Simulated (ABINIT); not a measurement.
BAs (P6_3mc), treated twice.

```xyz
4
Lattice="3.3909 0.0000 0.0000 -1.6955 2.9366 0.0000 0.0000 0.0000 5.6095" Properties=species:S:1:pos:R:3 pbc="T T T"
B     0.0000    1.9578    2.1018
B     1.6955    0.9789    4.9065
As    0.0000    1.9578    0.0018
As    1.6955    0.9789    2.8066
```

The cell and positions are those that the Materials Project relaxed with its own functionals (PBE, PBE+U or r2SCAN), kept fixed. This is not the form that BAs usually takes at ambient conditions.

The first (ABINIT, G0W0 on LDA, norm-conserving files, 3×3×2 mesh, 94 bands, screening to 130.6 eV, Godby-Needs plasmon pole) moved the gap on the mesh from 1.38 eV to 1.82 eV.

What gap does the second give (ABINIT, evGW0 on LDA, norm-conserving files, 3×3×2 mesh, 94 bands, screening to 130.6 eV, Godby-Needs plasmon pole, carried to self-consistency)?

1.87 eV, that is +0.06 eV from the first. Updating the levels in G widens the gap a little.

A denser mesh or path gives a starting gap of 1.10 eV: the GW mesh misses a band edge, so its gaps are not the fundamental one.

The 3×3×2 mesh is coarse for this cell, which bears on the long-range parts of exchange and screening.

Measured cost of this study's runs, whether or not they are used above (ABINIT, LDA, BAs, 4 atoms, cutoff 44 Ha), all on 4 MPI ranks of Arm Neoverse V1, shared host:

| run | k-mesh | bands | screening cutoff | frequencies | runs | wall time |
| --- | --- | --- | --- | --- | --- | --- |
| SCF | 6×6×4 | – | – | – | 1 | 43 s |
| states at fixed density | 3×3×2 | 102 | – | – | 1 | 35 s |
| screening | 3×3×2 | 94 | 4.8 Ha | plasmon pole | 1 | 23 s |
| G0W0 self-energy | 3×3×2 | 94 | 4.8 Ha | plasmon pole | 1 | 7.5 s |
| evGW0 self-energy, one cycle | 3×3×2 | 94 | 4.8 Ha | plasmon pole | 3 | 45 to 46 s each |

Each time is that of one step. Some steps read the files of earlier runs, which need not all be listed here.

[Paths, hosts, dates, memory and timing lines, banners, echoed tables and standing remarks are left out of the program output.]

[Logs are printed without paths, hosts, clocks, repeated set-up lines and the standing remarks that a program may print on its own settings, such as how far it seeks lower states.]

[Runs of the session that timed out or met a known fault of the program may be left out.]

[Hosts, paths, dates, database ids (printed as entryN), source tags and the programs' standing remarks are cut or masked in the printed files.]

[G0W0 gaps are taken among the corrected bands and points alone; a level outside them can change the order at an edge.]

[Where the unnamed code stands beside ABINIT at settings called matched, ABINIT's density can come from a denser mesh and the files from another edition; pairs whose starting gaps differed by over 0.03 eV were left out, so agreement reads better than it is.]
